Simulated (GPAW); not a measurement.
# Calculated records

## TlBr: optical spectrum from first principles

The structure is cubic, space group Pm-3m (No. 221). The conventional cell has a = 3.980 Å, b = 3.980 Å, c = 3.980 Å, α = 90.00°, β = 90.00°, γ = 90.00°. Nearest to Tl lie 8 Br at 3.45 Å. Br has 8 Tl at 3.45 Å nearest. Farther neighbours and most contacts between anions are not listed.

- method: DFT, PBE, plane-wave PAW (GPAW data sets), scalar-relativistic, RPA, optical limit (and 2 further levels or steps)
- program: GPAW 26.7.0
- settings of one run: response mesh 9×9×9, line width 0.1 eV, local field cutoff 60 eV, cutoff 500 eV, RPA kernel
- cost: 3 runs, 68 s in all on 1 thread of Arm Neoverse V2, shared host (the runs of this entry)
- notes: Excitons and phonon-assisted transitions are missing; PBE gaps are as a rule too small, which pulls the onset down and ε∞ up, while the missing spin-orbit coupling works the other way with such heavy atoms. Distinct maxima of Im ε, read by a parabola through the highest points, lie at 4.20 eV (8.0), 4.83 eV (12), 5.44 eV (7.9) and 6.11 eV (5.3).
- electronic dielectric constant ε∞, mean over x, y and z (by symmetry where fewer were run) (RPA): 5.62
- main peak of Im epsilon, first axis: 4.83 eV
- centre of weight of the strongest loss peak in the window, first axis: 17.6 eV

At this level (PBE, RPA) TlBr has ε∞ = 5.62 and n = 2.40 at 1550 nm, and Im ε peaks at 4.8 eV. On the mesh the gap is 2.09 eV and the least direct gap 2.09 eV.

**AlN: optical spectrum from first principles**

The structure is hexagonal, space group P6_3mc (No. 186). Conventional cell: a = 3.113 Å, b = 3.113 Å, c = 4.981 Å, α = 90.00°, β = 90.00°, γ = 120.00°. Al has 4 N at 1.89 Å nearest. N has 4 Al at 1.89 Å nearest. Farther neighbours and most contacts between anions are not listed.

```
Al N
1.0
     3.11300    0.00000    0.00000
    -1.55650    2.69594    0.00000
     0.00000    0.00000    4.98100
Al N
2 2
Direct
  0.66667 0.33333 0.50000
  0.33333 0.66667 0.00000
  0.66667 0.33333 0.88000
  0.33333 0.66667 0.38000
```

| Item | Value |
| --- | --- |
| method | DFT, PBE, plane-wave PAW (GPAW data sets), scalar-relativistic, RPA, optical limit (and 2 further levels or steps) |
| program | GPAW 26.7.0 |
| settings of one run | response mesh 12×12×7, line width 0.2 eV, local field cutoff 60 eV, cutoff 500 eV, RPA kernel |
| cost | 3 runs, 98 s in all on 1 thread of Arm Neoverse V2, shared host (the runs of this entry) |
| notes | The database entry behind the starting cell differs from later determinations by our own check (inner coordinate u about 0.002 short). Excitons and phonon-assisted transitions are missing; PBE gaps are as a rule too small, which pulls the onset down and ε∞ up. Distinct maxima of Im ε, read by a parabola through the highest points, lie at 7.93 eV (7.7), 10.85 eV (4.0) and 12.53 eV (4.2) for E ∥ x. |
| electronic dielectric constant ε∞, mean over x, y and z (by symmetry where fewer were run) (RPA) | 4.35 |
| main peak of Im epsilon, first axis | 7.93 eV |

At this level (PBE, RPA) AlN has a mean ε∞ = 4.35 and n = 2.08 at 1550 nm (E ∥ x), and Im ε peaks at 7.9 eV (E ∥ x). On the mesh the gap is 4.14 eV and the least direct gap 4.14 eV.

[Machine, clock and banner lines and Python warnings are left out of the logs.]

[Logs are printed without paths, hosts, clocks, repeated set-up lines and the standing remarks that a program may print on its own settings, such as how far it seeks lower states.]

[Hosts, paths, dates, database ids (printed as entryN), source tags and the programs' standing remarks are cut or masked in the printed files.]
